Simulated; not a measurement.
## A failed many-body run on ZrSe2 (P-3m1)

What is wrong with this input for ZrSe2 (P-3m1)?

Program: an electronic-structure code. Level of theory: G0W0 on PBE, plane waves, PAW; PAW set soft_1. Results are calculated unless marked as measured.

**1. The starting structure**

The structure is trigonal, space group P-3m1 (No. 164). The conventional cell has a = 3.766 Å, b = 3.766 Å, c = 6.150 Å, α = 90.00°, β = 90.00°, γ = 120.00°. Nearest to Zr lie 6 Se at 2.69 Å. Nearest to Se lie 3 Zr at 2.69 Å. Farther neighbours and most contacts between anions are not listed.

Geometry: measured lattice cell, ions relaxed with PBE; the structure entry is the Materials Project's. The runs that relaxed it are not among those shown.

**2. First try**

input.yaml

```yaml
crystal:
  lattice:
    - [3.766, 0.0, 0.0]
    - [-1.883, 3.261452, 0.0]
    - [0.0, 0.0, 6.15]
  atoms:
    - { symbol: Zr, position: [0.0, 0.0, 0.0] }
    - { symbol: Se, position: [0.6666666667, 0.3333333333, 0.7419461872] }
    - { symbol: Se, position: [0.3333333333, 0.6666666667, 0.2580538128] }
kpoints:
  mp_grid: { grid: [6, 6, 2] }
hamiltonian:
  xc: pbe
  pseudopotentials: { kind: paw, paw: { folder: soft_1 } }
scf:
  occupations: { method: fermi_dirac, width: 1.0 }
gw:
  n_empty_bands: 79
  ecut_chi: 60
  qp_bands: [v2, c2]
  qp_kpoints: band_edges
  screening: { model: contour_deformation }
```

On the command line:

```sh
> dft run input.yaml --threads 3 --pin off --max-ram 92160MiB --backend cuda --events-out ev --progress --plain --runs-dir out --devices 1 --max-vram 13GiB
```

Numbers of over 12 decimals in the logs are rounded to 6 here.

The program printed:

```text
band count auto-derived: 41 (N_el = 44.0; filled up to band 22; 27 by the electrons, moments and atoms)
GPUs: using 1 of 1 available (devices: 1).
Engine: dft, x86_64-unknown-linux-gnu
Pseudopotentials: kind: paw
Pseudopotential: Zr, paw, valence charge 12, recommended cutoff 420 eV (normal), soft_1/Zr.paw
Pseudopotential: Se, paw, valence charge 16, recommended cutoff 420 eV (normal), soft_1/Se.paw
Functional definition: PBE
  parameter kappa = 0.804
  parameter beta = 0.066725
  exchange = pbe_x(kappa = kappa, mu = beta*pi^2/3)
  correlation = pbe_c(beta = beta)
device memory: the entry about to start is reckoned to put 1.4 GiB on a device that reports 56.3 GiB free (of which the cap on the GPU budget leaves the run 13.0 GiB)
GPU FFT provider: cuFFT
GPU libraries: cuBLAS 13.8.2, cuFFT 12.4.0, cuSOLVER 12.3.4
Crystal: 3 atoms, lattice volume = 75.538 Å³
Basis set: ecut = 420 eV, 1473 PW (Γ)
Bands: 41, of which v1, the nominal top of the filled ones, is band 22 counted from 1 (21 counted from 0)
Symmetry: 12 space group operations
Space group: P-3m1 (ITA 164), of the structure as read, at distance tolerance 4.2e-5 Å
k-points: 14 of 72
Non-local potential: Zr, projectors of the file, l = 0: 3, l = 1: 2, l = 2: 2, l = 3: 1
Non-local potential: Se, projectors of the file, l = 0: 2, l = 1: 2, l = 2: 3, l = 3: 1
PAW form: soft (Blöchl's): semilocal exchange-correlation on the pseudo side does not see the compensation charge
PAW one-centre angular grid: Zr, 590 points (default); XC on 64 Gauss nodes
PAW one-centre angular grid: Se, 590 points (default); XC on 64 Gauss nodes
Initial density: superposition of atomic densities (chi_scale 0.1, normalization cell, long waves kept (reshape's long-wave potential 0.07 eV rms))
Initial wavefunctions: pseudopotential atomic-orbital guess
GPU buffer pool allocated for 32805 grid points (all kernels)
GPU transforms: local potential and band sums: pruned to the plane-wave sphere, on 25×25×45
Functional: x = pbe(κ = 0.804, μ = 0.219515), c = pbe(β = 0.066725)
SCF iter   1: F=—  HF=-15133.017331 eV  |F-HF|=—  |Δ(HF+E_count)|=         —  Δρ=1.04e-1  dr2=3.19e1  ethr=3.10e-3  ⟨swp⟩=7.5  Hψ=2548  notcnv=0
preconditioner: auto → LDOS  [metal: Δε(μ)=0.169 eV  Ē_g=14.524 eV  σ=1.000 eV  W_gap=0.04  n_scr=22 (ndim 8)  ℏωp=17.1 eV  f_vac=0.019  D(μ)=2.33/eV (n_scr^D=22)  β→1.0]
SCF iter   2: F=—  HF=-15128.809308 eV  |F-HF|=—  |Δ(HF+E_count)|=    4.21e0  Δρ=3.76e-2  dr2=2.48e0  ethr=3.10e-3  ⟨swp⟩=3.1  Hψ=1287  notcnv=0
SCF iter   3: F=—  HF=-15128.377219 eV  |F-HF|=—  |Δ(HF+E_count)|=   4.32e-1  Δρ=1.33e-2  dr2=2.32e-1  ethr=3.10e-3  ⟨swp⟩=3.1  Hψ=1271  notcnv=0
SCF iter   4: F=—  HF=-15128.307768 eV  |F-HF|=—  |Δ(HF+E_count)|=   6.95e-2  Δρ=2.04e-3  dr2=2.13e-3  ethr=5.27e-4  ⟨swp⟩=2.8  Hψ=926  notcnv=0
SCF iter   5: F=—  HF=-15128.309217 eV  |F-HF|=—  |Δ(HF+E_count)|=   1.45e-3  Δρ=3.61e-4  dr2=1.14e-4  ethr=4.85e-6  ⟨swp⟩=2.2  Hψ=976  notcnv=0
SCF iter   6: F=—  HF=-15128.309203 eV  |F-HF|=—  |Δ(HF+E_count)|=   1.45e-5  Δρ=1.44e-4  dr2=2.31e-5  ethr=2.59e-7  ⟨swp⟩=2.0  Hψ=906  notcnv=0
SCF iter   7: F=—  HF=-15128.309205 eV  |F-HF|=—  |Δ(HF+E_count)|=   2.36e-6  Δρ=2.86e-5  dr2=5.32e-7  ethr=5.26e-8  ⟨swp⟩=2.8  Hψ=985  notcnv=0
SCF iter   8: F=-15128.309205 eV  HF=-15128.309205 eV  |F-HF|=2.26e-8  |Δ(HF+E_count)|=   2.64e-7  Δρ=4.53e-6  dr2=3.21e-8  ethr=2.27e-10  ⟨swp⟩=6.1  Hψ=2133  notcnv=0
SCF 1 converged in 8 iterations: F = -15128.309205 eV  dr2 = 3.21e-8
[...]
device memory: the entry about to start is reckoned to put 1.9 GiB on a device that reports 55.9 GiB free (of which the cap on the GPU budget leaves the run 13.0 GiB)
NSCF: frozen V_eff on 14 k-points
[...]
device memory: the entry about to start is reckoned to put 2.3 GiB on a device that reports 56.4 GiB free (of which the cap on the GPU budget leaves the run 13.0 GiB)
NSCF: frozen V_eff on 14 k-points
SCF converged after 8 iterations
Free energy (F): -15128.309205 eV
Harris-Foulkes:  -15128.309205 eV  (|F-HF|=2.26e-8)
Internal energy: -15122.844310 eV  (E = F + TS)
E sigma→0 (E₀):  -15125.576758 eV
Entropy (-TS):   -5.464895 eV (-1821.632 meV/atom)
Fermi energy:    9.119029 eV
--- Per-component energies (eV) ---
  E_band       = -892.933273
  E_kinetic    = 541.335460
  E_local      = -6184.212693  (includes V_loc(G=0)·N_el)
  E_nonlocal   = -633.702823
  E_hartree    = 3109.613303
  E_xc         = -325.533359
  E_vxc        = -364.367489  (∫ρ·V_xc dr)
  E_paw        = -7224.401674  (= ΣΔE_a)
  E_vpaw       = -471.214712  (= ΣTr[D̂ρ^β])
  E_aug_tail   = -0.000795  (compensation charges beyond the density's cutoff)
  E_ewald      = -4405.941730
  E_smearing   = -5.464895  (= −TS)
  E_closure    = 0.000000  (closes the sum)
  Σ components = -15128.309205   (vs F -15128.309205, Δ=0.00e0)
--- Band table (eV; the first three rows and the last of 14) ---
  k-point 0: bands = [... 18 lower, 6.2721, 8.6339, 8.6339, 8.6471, 10.3382, 10.3382, 10.5973, 13.1758, ... 15 higher]
  k-point 1: bands = [... 18 lower, 6.3437, 6.3762, 8.4216, 8.4216, 10.2990, 10.2990, 10.9997, 13.6551, ... 15 higher]
  k-point 2: bands = [... 18 lower, 6.3770, 7.0305, 8.0221, 8.4121, 10.1691, 10.9675, 11.0119, 12.9518, ... 15 higher]
  k-point 13: bands = [... 18 lower, 5.4292, 6.1869, 6.7255, 6.7255, 11.1407, 11.2819, 11.2819, 14.0916, ... 15 higher]
```

It took 12 s on 1 × NVIDIA H100 80GB HBM3 (shared by 6 runs) with 3 threads of AMD EPYC 7R13 (Zen 3), shared host; peak memory 0.95 GiB.

In the SCF lines HF is the Harris–Foulkes energy and dr2 the Hartree energy of the density residual, in eV; the loop may stop once dr2 is under the threshold and the program's other checks hold. Hψ counts applications of the Hamiltonian.

Q: What is the fault?

The self-consistent loop converged; the step after it was not made.

The fault: smeared occupations of electronvolts. A wide smearing fills conduction states and empties valence ones, so the start is no longer the insulator.

**3. A better input**

Now the one-shot GW correction: screening in the RPA, then the self-energy of the levels asked for. This step takes PAW set soft_1 files.

Changes to input.yaml since step 2:

```diff
@@ -10,3 +10,3 @@
 kpoints:
-  mp_grid: { grid: [6, 6, 2] }
+  mp_grid: { grid: [6, 6, 4] }
 hamiltonian:
@@ -15,3 +15,3 @@
 scf:
-  occupations: { method: fermi_dirac, width: 1.0 }
+  occupations: { method: fixed }
 gw:
```

The program printed:

```text
GPUs: using 1 of 1 available (devices: 1).
[...]
GPU FFT provider: cuFFT
GPU libraries: cuBLAS 13.8.2, cuFFT 12.4.0, cuSOLVER 12.3.4
Crystal: 3 atoms, lattice volume = 75.538 Å³
Basis set: ecut = 420 eV, 1473 PW (Γ)
Bands: 27, of which v1, the nominal top of the filled ones, is band 22 counted from 1 (21 counted from 0)
[... 1 set-up line as in the run before ...]
[...]
k-points: 24 of 144
[...]
GPU buffer pool allocated for 32805 grid points (all kernels)
[...]
SCF iter   1: F=—  HF=-15129.163883 eV  |F-HF|=—  |Δ(HF+E_count)|=         —  Δρ=8.51e-2  dr2=2.20e1  ethr=3.10e-3  ⟨swp⟩=4.5  Hψ=2233  notcnv=0  defer=55
[...]
SCF iter  10: F=-15126.060735 eV  HF=-15126.060735 eV  |F-HF|=8.86e-9  |Δ(HF+E_count)|=   2.20e-7  Δρ=6.16e-6  dr2=5.11e-8  ethr=2.27e-10  ⟨swp⟩=9.4  Hψ=2122  notcnv=0
SCF 1 converged in 10 iterations: F = -15126.060735 eV  dr2 = 5.11e-8
[...]
0    21      8.8047   -17.5091     1.6926   -15.7767  0.7458     8.7649     8.7649  root
     0    22      8.8372   -17.4263     1.7469   -15.6339  0.7435     8.7916     8.7917  root
     0    23      9.8656   -10.5772    -4.7444   -15.9743  0.7214    10.5363    10.5183  root
     0    24      9.8656   -10.5772    -4.7444   -15.9743  0.7214    10.5363    10.5183  root
     1    21      8.6989   -17.4485     1.7348   -15.6628  0.7447     8.6479     8.6480  root
     1    22      8.6989   -17.4485     1.7348   -15.6628  0.7447     8.6479     8.6480  root
     1    23      9.8502   -10.5432    -4.7352   -15.9272  0.7220    10.5167    10.4989  root
     1    24      9.8502   -10.5432    -4.7352   -15.9272  0.7220    10.5167    10.4989  root
[...]
23    21      6.7447   -17.8330     2.4807   -15.3171  0.7005     6.7094     6.7095  root
    23    22      6.7447   -17.8330     2.4807   -15.3171  0.7005     6.7094     6.7095  root
    23    23     10.6513   -10.1284    -5.4355   -16.2092  0.7023    11.3180    11.2966  root
    23    24     10.9213   -10.1288    -5.1900   -15.9232  0.7000    11.5417    11.5257  root
[key lines of the parts left out:]
SCF converged after 10 iterations
Free energy (F): -15126.060735 eV
Fermi energy:    8.837168 eV
```

Wall time 22 s (1 × NVIDIA H100 80GB HBM3 (shared by 6 runs) with 3 threads); peak memory 1.1 GiB.

Numbers from this step:

| Quantity | Value |
| --- | --- |
| bands summed | 101 |
| RPA ε∞ on this mesh (eigenvalues) | 8.196, 23.38, 23.38 |
| plane waves in the screening matrix | 85 |
| q-points in the mesh | 144 |
| G0W0 gap on the mesh | 0.7442 eV |
| k of the valence top | 0, 0, 0 |
| k of the conduction bottom | 0, -0.5, -0.5 |
| starting gap on the mesh | 0.1989 eV |
| Z at the valence top | 0.7435 |
| Z at the conduction bottom | 0.7373 |
| least direct G0W0 gap on the computed points | 1.727 eV |

The gap on the mesh goes from 0.20 eV to 0.74 eV, a correction of +0.55 eV. Between the two edge states, bare exchange in place of the xc potential would open the gap by 6.30 eV, and correlation takes back 5.76 eV.

**4. What came out**

| Item | Value |
| --- | --- |
| first try | the many-body step was refused after 12 s |
| better run | G0W0 gap on the mesh 0.74 eV (6×6×4 mesh, 79 empty bands, screening to 60 eV, PAW set soft_1 files) |

**Reading.** The second run differs in: mesh and smearing (eV). Bands and cutoff are finite, so the gap is not at the basis limit. The miss can reach some tenths of an eV and take either sign; the mesh is an error of its own. The 6×6×4 mesh is coarse for this cell (its supercell is 23 Å along the shortest edge). The RPA ε∞ on it, from the PBE start, is 8.20 and 23.38; such meshes misread the long-range screening, most where the gap is narrow. The many-body steps are scalar-relativistic: spin-orbit coupling is not in them.

[Paths, hosts, dates, memory and timing lines, banners, echoed tables and standing remarks are left out of the program output.]

[Logs are printed without paths, hosts, clocks, repeated set-up lines and the standing remarks that a program may print on its own settings, such as how far it seeks lower states.]

[Runs of the session that timed out or met a known fault of the program may be left out.]

[Cells called generated may have been cut or substituted from an entry of the Crystallography Open Database or the Materials Project.]

[Hosts, paths, dates, database ids (printed as entryN), source tags and the programs' standing remarks are cut or masked in the printed files.]
